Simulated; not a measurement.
## The substitutional impurity Br_O in SrO (Fm-3m) at charge −1

One charge state (−1) of a substitutional impurity in SrO (Fm-3m), run in a cell of 54 host atoms with 1 O taken out and 1 Br put in.

Program: an electronic-structure code. Level of theory: plane-wave PAW DFT, r2SCAN; relaxation and single points of a defect supercell at fixed charge in a uniform background. Results are calculated unless marked as measured.

## Step 1: The starting structure

The cell holds 54 atoms: 27 Sr, 26 O and 1 Br. Cell: a = 10.947 Å, b = 10.947 Å, c = 10.947 Å, α = 60.0°, β = 60.0°, γ = 60.0°. It derives from SrO (space group Fm-3m). Nearest the centre at fractional (0.667, 0.667, 0.333): Br52 at 0.00 Å, Sr27 at 2.58 Å, Sr33 at 2.58 Å, Sr31 at 2.58 Å, Sr43 at 2.58 Å, Sr45 at 2.58 Å, Sr49 at 2.58 Å, O46 at 3.65 Å. The cell carries charge −1.

As a file:

```xyz
54
Lattice="0.0000 7.7404 7.7404 7.7404 0.0000 7.7404 7.7404 7.7404 0.0000" Properties=species:S:1:pos:R:3 pbc="T T T"
Sr    2.5801    2.5801    2.5801
O     0.0000    0.0000    0.0000
Sr    5.1603    5.1603    2.5801
O     2.5801    2.5801    0.0000
Sr    7.7404    7.7404    2.5801
O     5.1603    5.1603    0.0000
Sr    5.1603    2.5801    5.1603
O     2.5801    0.0000    2.5801
Sr    7.7404    5.1603    5.1603
O     5.1603    2.5801    2.5801
Sr   10.3205    7.7404    5.1603
O     7.7404    5.1603    2.5801
Sr    7.7404    2.5801    7.7404
O     5.1603    0.0000    5.1603
Sr   10.3205    5.1603    7.7404
O     7.7404    2.5801    5.1603
Sr   12.9007    7.7404    7.7404
O    10.3205    5.1603    5.1603
Sr    2.5801    5.1603    5.1603
O     0.0000    2.5801    2.5801
Sr    5.1603    7.7404    5.1603
O     2.5801    5.1603    2.5801
Sr    7.7404   10.3205    5.1603
O     5.1603    7.7404    2.5801
Sr    5.1603    5.1603    7.7404
O     2.5801    2.5801    5.1603
Sr    7.7404    7.7404    7.7404
O     5.1603    5.1603    5.1603
Sr   10.3205   10.3205    7.7404
O     7.7404    7.7404    5.1603
Sr    7.7404    5.1603   10.3205
O     5.1603    2.5801    7.7404
Sr   10.3205    7.7404   10.3205
O     7.7404    5.1603    7.7404
Sr   12.9007   10.3205   10.3205
O    10.3205    7.7404    7.7404
Sr    2.5801    7.7404    7.7404
O     0.0000    5.1603    5.1603
Sr    5.1603   10.3205    7.7404
O     2.5801    7.7404    5.1603
Sr    7.7404   12.9007    7.7404
O     5.1603   10.3205    5.1603
Sr    5.1603    7.7404   10.3205
O     2.5801    5.1603    7.7404
Sr    7.7404   10.3205   10.3205
O     5.1603    7.7404    7.7404
Sr   10.3205   12.9007   10.3205
O     7.7404   10.3205    7.7404
Sr    7.7404    7.7404   12.9007
O     5.1603    5.1603   10.3205
Sr   10.3205   10.3205   12.9007
Br    7.7404    7.7404   10.3205
Sr   12.9007   12.9007   12.9007
O    10.3205   10.3205   10.3205
```

Known beforehand: the electronic dielectric constant, 3.86, and the static one, 21.43, computed on the host (DFPT, PBEsol, on the r2SCAN cell), and a cell off the functional's own equilibrium shifts the ionic part.

The cell's shortest repeat is 10.9 Å.

## Step 2: Relaxing the atoms, r2SCAN

Each atom starts 0.05 Å or so off its site in a random direction: a symmetric start keeps its symmetry, and would miss off-centre moves and Jahn–Teller distortions. Forces are taken at one point at (¼, ¼, ¼). The cell holds 1 electron more than the neutral one, with a uniform background that keeps it neutral on the whole.

qm1.relax/input.yaml reads:

```yaml
crystal:
  lattice:
    - [0.0, 2.58013597, 2.58013597]
    - [2.58013597, 0.0, 2.58013597]
    - [2.58013597, 2.58013597, 0.0]
  atoms:
    - { symbol: Sr, position: [0.5, 0.5, 0.5] }
    - { symbol: O, position: [0.0, 0.0, 0.0] }
  supercell: [3, 3, 3]
  defects: [{ substitution: { at: 51, symbol: Br } }]
total_charge: -1
basis:
  ecutwfc: 500
  xc_grid: 2
hamiltonian:
  xc: r2scan
  pseudopotentials: { kind: paw, paw: { folder: soft_1 } }
kpoints:
  mp_grid: { grid: [1, 1, 1], shift: [0.25, 0.25, 0.25] }
scf:
  occupations: { method: fixed }
  max_iter: 80
output:
  forces: true
  charged_corrections: { epsilon: 3.86, static_epsilon: 21.43 }
relax:
  f_tol: 0.02
  max_steps: 80
  random_displacement: { amplitude: 0.05, seed: 1014 }
checkpoint:
  write: "../qm1.relax.run"
  compress: false
  write_wavefunctions: true
  write_every: 100000
```

Run with:

```
> dft run input.yaml --threads 4 --pin off --max-ram 15073MiB --backend cpu --events-out ev --progress --plain --runs-dir out
```

Numbers of over 12 decimals in the logs are rounded to 6 here.

Output:

```text
[... repeated set-up lines and file paths are left out, and long positions are rounded to six places ...]
Engine: dft, aarch64-unknown-linux-gnu
Pseudopotentials: kind: paw
Pseudopotential: Sr, paw, valence charge 10, recommended cutoff 500 eV (meta_gga), soft_1/Sr.paw
Pseudopotential: O, paw, valence charge 6, recommended cutoff 500 eV (meta_gga), soft_1/O.paw
Pseudopotential: Br, paw, valence charge 7, recommended cutoff 500 eV (meta_gga), soft_1/Br.paw
Functional definition: r2SCAN
  parameter k0 = 0.174
  parameter k1 = 0.065
  parameter a1 = 4.9479
  exchange = r2scan_x(k0 = k0, k1 = k1, a1 = a1)
  correlation = r2scan_c
Crystal: 54 atoms, lattice volume = 927.516 Å³
Basis set: ecut = 500 eV, 23505 PW (Γ), exchange–correlation on 160×160×160 points (8 copies of the dense FFT grid, shifted against one another)
Bands: 271, of which v1, the nominal top of the filled ones, is band 217 counted from 1 (216 counted from 0)
Symmetry: 1 space group operations
k-points: 1
Non-local potential: Sr, projectors of the file, l = 0: 3, l = 1: 2, l = 2: 2
Non-local potential: O, projectors of the file, l = 0: 2, l = 1: 2, l = 2: 1
Non-local potential: Br, projectors of the file, l = 0: 2, l = 1: 2, l = 2: 2
PAW form: soft (Blöchl's): semilocal exchange-correlation on the pseudo side does not see the compensation charge
PAW frozen core: Sr, regenerated for the run's functional (the file was generated under x = pbe(κ = 0.804, μ = 0.219515), c = pbe(β = 0.066725))
PAW frozen core: O, regenerated for the run's functional (the file was generated under x = pbe(κ = 0.804, μ = 0.219515), c = pbe(β = 0.066725))
PAW frozen core: Br, regenerated for the run's functional (the file was generated under x = pbe(κ = 0.804, μ = 0.219515), c = pbe(β = 0.066725))
PAW one-centre angular grid: Sr, 302 points (default); XC on 160 Gauss nodes
PAW one-centre angular grid: O, 302 points (default); XC on 160 Gauss nodes
PAW one-centre angular grid: Br, 302 points (default); XC on 160 Gauss nodes
Initial density: superposition of atomic densities (chi_scale 0.1, normalization cell, long waves kept (reshape's long-wave potential 0.06 eV rms))
Initial wavefunctions: pseudopotential atomic-orbital guess
Functional: x = r2scan, c = r2scan; τ floored in thin density (d = 2e-4 eV/Å³)
SCF iter   1: F=—  HF=-113639.072036 eV  |F-HF|=—  |Δ(HF+E_count)|=         —  Δρ=7.84e-2  dr2=4.48e1  dr2_τ=1.98e0  ethr=3.10e-3  ⟨swp⟩=12.0  Hψ=1649  notcnv=0  defer=52
preconditioner: auto → Resta (q_TF=auto, 2.404 Å⁻¹)  ε∞=3.2  [insulator: Δε(μ)=0.029 eV  Ē_g=15.998 eV  n_scr=228 (ndim 8)  ℏωp=23.8 eV  f_vac=0.000  ε∞_Penn≈3.2]
SCF iter   2: F=—  HF=-113637.245864 eV  |F-HF|=—  |Δ(HF+E_count)|=    1.83e0  Δρ=3.06e-2  dr2=1.08e1  dr2_τ=1.61e0  ethr=3.10e-3  ⟨swp⟩=3.0  Hψ=545  notcnv=0  defer=52
SCF iter   3: F=—  HF=-113636.721355 eV  |F-HF|=—  |Δ(HF+E_count)|=   5.25e-1  Δρ=1.55e-2  dr2=2.54e0  dr2_τ=1.06e-1  ethr=2.48e-3  ⟨swp⟩=2.0  Hψ=360  notcnv=0  defer=52
SCF iter   4: F=—  HF=-113637.528113 eV  |F-HF|=—  |Δ(HF+E_count)|=   8.07e-1  Δρ=3.66e-3  dr2=1.32e-1  dr2_τ=1.18e-2  ethr=5.85e-4  ⟨swp⟩=4.0  Hψ=449  notcnv=0  defer=52
SCF iter   5: F=—  HF=-113637.566126 eV  |F-HF|=—  |Δ(HF+E_count)|=   3.80e-2  Δρ=3.18e-3  dr2=1.70e-1  dr2_τ=5.73e-3  ethr=3.04e-5  ⟨swp⟩=5.0  Hψ=420  notcnv=0  defer=52
SCF iter   6: F=—  HF=-113637.549078 eV  |F-HF|=—  |Δ(HF+E_count)|=   1.70e-2  Δρ=1.00e-3  dr2=1.82e-2  dr2_τ=3.99e-4  ethr=3.04e-5  ⟨swp⟩=4.0  Hψ=308  notcnv=0  defer=52
SCF iter   7: F=—  HF=-113637.548349 eV  |F-HF|=—  |Δ(HF+E_count)|=   7.29e-4  Δρ=4.30e-4  dr2=2.18e-3  dr2_τ=1.43e-4  ethr=4.19e-6  ⟨swp⟩=4.0  Hψ=419  notcnv=0  defer=52
SCF iter   8: F=—  HF=-113637.550089 eV  |F-HF|=—  |Δ(HF+E_count)|=   1.74e-3  Δρ=2.40e-4  dr2=8.02e-4  dr2_τ=3.00e-5  ethr=5.01e-7  ⟨swp⟩=3.0  Hψ=439  notcnv=0  defer=52
SCF iter   9: F=—  HF=-113637.550105 eV  |F-HF|=—  |Δ(HF+E_count)|=   1.53e-5  Δρ=1.41e-4  dr2=3.11e-4  dr2_τ=6.81e-6  ethr=1.85e-7  ⟨swp⟩=2.0  Hψ=303  notcnv=0  defer=52
SCF iter  10: F=—  HF=-113637.550094 eV  |F-HF|=—  |Δ(HF+E_count)|=   1.07e-5  Δρ=5.68e-5  dr2=4.54e-5  dr2_τ=1.91e-6  ethr=7.17e-8  ⟨swp⟩=2.0  Hψ=296  notcnv=0  defer=52
SCF iter  11: F=-113637.550091 eV  HF=-113637.550093 eV  |F-HF|=2.12e-6  |Δ(HF+E_count)|=   1.03e-6  Δρ=1.67e-5  dr2=4.53e-6  dr2_τ=1.26e-7  ethr=2.30e-9  ⟨swp⟩=12.0  Hψ=1526  notcnv=0
SCF 1 converged in 11 iterations: F = -113637.550091 eV  dr2 = 4.53e-6
  greatest PAW one-centre occupation: 0.989 electrons in one spin orbital (limit 2), on the Sr atom at site 44 (counted from 0), in its partial waves of l = 0
relax step   1: F+E_penalty+E_count = -113637.55009092 eV  Δ(F+E_penalty+E_count) = +0.000e0 eV  max|allowed force component| = 5.021e0 eV/Å  Δτ_max = 0.0000 Å  (11 SCF iters, dr2 threshold 1.00e-5 eV, accepted)
[... the SCF cycles and remarks between the steps are left out from here to the last step ...]
relax step   2: F+E_penalty+E_count = -113640.03115770 eV  Δ(F+E_penalty+E_count) = -2.481e0 eV  max|allowed force component| = 1.136e0 eV/Å  Δτ_max = 0.1949 Å  (7 SCF iters, dr2 threshold 1.00e-4 eV, accepted)
relax step   3: F+E_penalty+E_count = -113640.51726639 eV  Δ(F+E_penalty+E_count) = -4.861e-1 eV  max|allowed force component| = 1.849e-1 eV/Å  Δτ_max = 0.1167 Å  (6 SCF iters, dr2 threshold 8.06e-5 eV, accepted)
relax step   4: F+E_penalty+E_count = -113640.52098284 eV  Δ(F+E_penalty+E_count) = -3.716e-3 eV  max|allowed force component| = 2.151e-1 eV/Å  Δτ_max = 0.0391 Å  (7 SCF iters, dr2 threshold 2.14e-6 eV, accepted)
relax step   5: F+E_penalty+E_count = -113640.54432561 eV  Δ(F+E_penalty+E_count) = -2.334e-2 eV  max|allowed force component| = 2.149e-2 eV/Å  Δτ_max = 0.0212 Å  (6 SCF iters, dr2 threshold 2.89e-6 eV, accepted)
relax step   6: F+E_penalty+E_count = -113640.54503021 eV  Δ(F+E_penalty+E_count) = -7.046e-4 eV  max|allowed force component| = 1.081e-2 eV/Å  Δτ_max = 0.0026 Å  (6 SCF iters, accepted)
SCF iter   1: F=—  HF=-113640.542999 eV  |F-HF|=—  |Δ(HF+E_count)|=         —  Δρ=3.95e-4  dr2=2.19e-3  dr2_τ=6.90e-3  ethr=4.39e-6  ⟨swp⟩=6.0  Hψ=493  notcnv=0  defer=52
SCF iter   2: F=—  HF=-113640.543643 eV  |F-HF|=—  |Δ(HF+E_count)|=   6.45e-4  Δρ=1.82e-4  dr2=4.26e-4  dr2_τ=2.26e-5  ethr=5.04e-7  ⟨swp⟩=2.0  Hψ=453  notcnv=0  defer=52
SCF iter   3: F=—  HF=-113640.543619 eV  |F-HF|=—  |Δ(HF+E_count)|=   2.39e-5  Δρ=1.03e-4  dr2=9.82e-5  dr2_τ=1.34e-5  ethr=9.82e-8  ⟨swp⟩=2.0  Hψ=403  notcnv=0  defer=51
SCF iter   4: F=—  HF=-113640.545367 eV  |F-HF|=—  |Δ(HF+E_count)|=   1.75e-3  Δρ=2.51e-5  dr2=6.08e-6  dr2_τ=5.26e-7  ethr=2.26e-8  ⟨swp⟩=2.0  Hψ=402  notcnv=0  defer=45
SCF iter   5: F=—  HF=-113640.545368 eV  |F-HF|=—  |Δ(HF+E_count)|=   1.47e-6  Δρ=6.51e-6  dr2=4.60e-7  dr2_τ=7.57e-8  ethr=1.40e-9  ⟨swp⟩=3.0  Hψ=525  notcnv=0  defer=46
SCF iter   6: F=-113640.545369 eV  HF=-113640.545369 eV  |F-HF|=3.10e-8  |Δ(HF+E_count)|=   7.29e-8  Δρ=3.44e-6  dr2=8.12e-8  dr2_τ=9.94e-9  ethr=2.30e-11  ⟨swp⟩=5.0  Hψ=985  notcnv=0
SCF 7 converged in 6 iterations: F = -113640.545369 eV  dr2 = 8.12e-8
relax step   7: F+E_penalty+E_count = -113640.54536852 eV  Δ(F+E_penalty+E_count) = -3.383e-4 eV  max|allowed force component| = 9.083e-3 eV/Å  Δτ_max = 0.0037 Å  (6 SCF iters, accepted)
NSCF: frozen V_eff on 1 k-points
the band table was solved once a step of the walk had ended and its energy, with any forces and stress, was formed, with the checks that follow a solve (1417 applications of the Hamiltonian). They found nothing against the state; [...]
iter 1 solved again at ethr=1.87e-11 eV; its pass at ethr=3.10e-3 eV (dr2=8.11e-8 eV) is discarded
SCF iter   1: F=—  HF=-113640.545369 eV  |F-HF|=—  |Δ(HF+E_count)|=         —  Δρ=3.44e-6  dr2=8.11e-8  dr2_τ=9.93e-9  ethr=1.87e-11  ⟨swp⟩=1.0  Hψ=753  notcnv=0
SCF iter   2: F=-113640.545369 eV  HF=-113640.545369 eV  |F-HF|=1.05e-9  |Δ(HF+E_count)|=  2.04e-10  Δρ=1.46e-6  dr2=1.47e-8  dr2_τ=2.63e-9  ethr=1.87e-11  ⟨swp⟩=4.0  Hψ=786  notcnv=0
SCF 8 converged in 2 iterations: F = -113640.545369 eV  dr2 = 1.47e-8
NSCF: frozen V_eff on 1 k-points
the band table was solved once a step of the walk had ended and its energy, with any forces and stress, was formed, with the checks that follow a solve (969 applications of the Hamiltonian). They found nothing against the state; [...]
SCF converged after 2 iterations
Free energy (F): -113640.545369 eV
Harris-Foulkes:  -113640.545369 eV  (|F-HF|=1.05e-9)
Internal energy: -113640.545369 eV  (E = F + TS)
E sigma→0 (E₀):  -113640.545369 eV
Fermi energy:    11.805634 eV
--- Per-component energies (eV) ---
  E_band       = -1831.763925
  E_kinetic    = 10954.686906
  E_local      = -23745.165799  (includes V_loc(G=0)·N_el)
  E_nonlocal   = 7673.572674
  E_hartree    = 6341.243460
  E_xc         = -6557.146658
  E_vxc        = -7485.082681  (∫ρ·V_xc dr)
  E_paw        = -79833.050904  (= ΣΔE_a)
  E_vpaw       = -2337.770176  (= ΣTr[D̂ρ^β])
  E_aug_tail   = 0.007220  (compensation charges beyond the density's cutoff)
  E_vtau       = 425.500634  (kinetic-family band-sum trace: ∫τ·v_τ [+ j·A + Jᵃ·Aᵃ] dr)
  E_ewald      = -28469.760628
  E_core_change = -4.931640  (= ΣΔE_core)
  E_smearing   = -0.000000  (= −TS)
  E_closure    = 0.000000  (closes the sum)
  E_deformation_potential = -18.773295  (in the stress; not in F)
  Σ components = -113640.545369   (vs F -113640.545369, Δ=0.00e0)
--- Forces (eV/Å), atoms counted from 1 ---
  atom   1  Sr     0.00476048    -0.00359395     0.00012464
  atom   2  O     -0.00174212     0.00176091    -0.00350246
  [... 24 atoms left out ...]
  atom  27  Sr    -0.00127635     0.00027835     0.00140203
  [... 3 atoms left out ...]
  atom  31  Sr     0.00019656    -0.00264979     0.00283335
  [... 1 atom left out ...]
  atom  33  Sr    -0.00910193    -0.00058689    -0.00118922
  [... 2 atoms left out ...]
  atom  36  O      0.00125076    -0.00032477    -0.00055061
  [... 6 atoms left out ...]
  atom  43  Sr     0.00319548     0.00234854    -0.00016789
  [... 1 atom left out ...]
  atom  45  Sr    -0.00195269     0.00294417     0.00190937
  [... 2 atoms left out ...]
  atom  48  O      0.00183093    -0.00085054     0.00130526
  atom  49  Sr    -0.00047858    -0.00153238     0.00304082
  [... 2 atoms left out ...]
  atom  52  Br     0.00277341    -0.00104928    -0.00028695
  [... 1 atom left out ...]
  atom  54  O     -0.00074008     0.00094979    -0.00094255
  max |Σ_I F_I| component: 4.57e-3 eV/Å
--- Charged-cell corrections in eV (Makov–Payne, q = -1.000 e, ε = 21.430) ---
  F (periodic)     = -113640.545369  (uncorrected; the corrections below are reported, never added to it)
  E_corr1          = +0.099502  (monopole, q²α_M/2εL)
  F Makov-Payne    = -113640.445866  (F + E_corr1; no measured alignment; for a localised charge, not one spread in a band: unchecked)
  no potential alignment in this run, which stands beside a crystal: run the host's input off dft write-host-input, and read the two finished runs by dft place-levels (neither reads a slab, a wire or a sheet, whose cell leaves a vacuum)
--- Band table (eV) ---
  k-point 0: bands = ["-25.7035", "-25.6705", "-25.6663", "-25.6616", [... 263 left out ...] "15.6940", "15.7076", "15.8447", "16.0621"]
--- Relaxed structure (7 steps of the walk, 7 accepted, 0 SCFs on fresh bases) ---
  F+E_penalty+E_count = -113640.54536852 eV   max|allowed force component| = 9.083e-3 eV/Å
  atoms:
    - { symbol: Sr, position: [0.167511, 0.164777, 0.167935] }
    - { symbol: O, position: [0.002205, 0.004812, -0.004055] }
    [... 24 atoms left out ...]
    - { symbol: Sr, position: [0.484971, 0.482103, 0.516732] }
    [... 3 atoms left out ...]
    - { symbol: Sr, position: [0.482628, 0.849760, 0.151372] }
    [... 1 atom left out ...]
    - { symbol: Sr, position: [0.483186, 0.850483, 0.514974] }
    [... 2 atoms left out ...]
    - { symbol: O, position: [0.332387, 0.666225, 0.667571] }
    [... 6 atoms left out ...]
    - { symbol: Sr, position: [0.850470, 0.484465, 0.148829] }
    [... 1 atom left out ...]
    - { symbol: Sr, position: [0.848581, 0.482715, 0.517294] }
    [... 2 atoms left out ...]
    - { symbol: O, position: [0.666822, 0.332847, 0.666507] }
    - { symbol: Sr, position: [0.851063, 0.847980, 0.149532] }
    [... 2 atoms left out ...]
    - { symbol: Br, position: [0.666828, 0.666226, 0.333119] }
    [... 1 atom left out ...]
    - { symbol: O, position: [0.666614, 0.667848, 0.666066] }
```

Elapsed: 2.3 min, on 4 threads of Arm Neoverse V2, shared host; peak memory 2.2 GiB.

The steps of the relaxation:

```tsv
step	energy less that of the first step (eV)	largest force component (eV/Å)
1	0.0000	5.0212
2	-2.4811	1.1355
3	-2.9672	0.1849
4	-2.9709	0.2151
5	-2.9942	0.0215
6	-2.9949	0.0108
7	-2.9953	0.0091
```

The atoms that moved most (Å, from the sites as typed, ahead of the random displacement, the mean shift of all atoms taken out):

```tsv
atom	dx	dy	dz	length
Sr33	0.254	-0.014	0.005	0.254
Sr43	-0.253	-0.005	0.014	0.254
Sr27	-0.004	0.014	-0.253	0.253
Sr49	-0.014	0.005	0.253	0.253
Sr45	0.005	0.252	-0.014	0.253
Sr31	0.014	-0.252	-0.005	0.253
O8	-0.056	0.013	-0.011	0.059
O2	0.011	-0.014	0.056	0.059
```

The largest force component ends at 0.0091 eV/Å, within the tolerance of 0.02 eV/Å. The energy fell by 3.00 eV, counted from the randomly displaced start.

Neighbours of Br52 at the end:

```tsv
atom	distance (Å)
Sr45	2.832
Sr31	2.833
Sr27	2.833
Sr49	2.833
Sr43	2.833
Sr33	2.834
O48	3.649
O22	3.650
O14	3.650
O46	3.651
O40	3.651
O50	3.652
O54	3.652
O34	3.653
O16	3.653
O10	3.661
```

[end of part 1 of 2]

[Logs are printed without paths, hosts, clocks, repeated set-up lines and the standing remarks that a program may print on its own settings, such as how far it seeks lower states.]

[Hosts, paths, dates, database ids (printed as entryN), source tags and the programs' standing remarks are cut or masked in the printed files.]

[A defect's name tells the site on which it was built; relaxed atoms can leave that site.]

[For some hosts the program warned that the k-mesh of the response run may be too coarse for force constants and the static dielectric constant; such warnings are not shown here.]
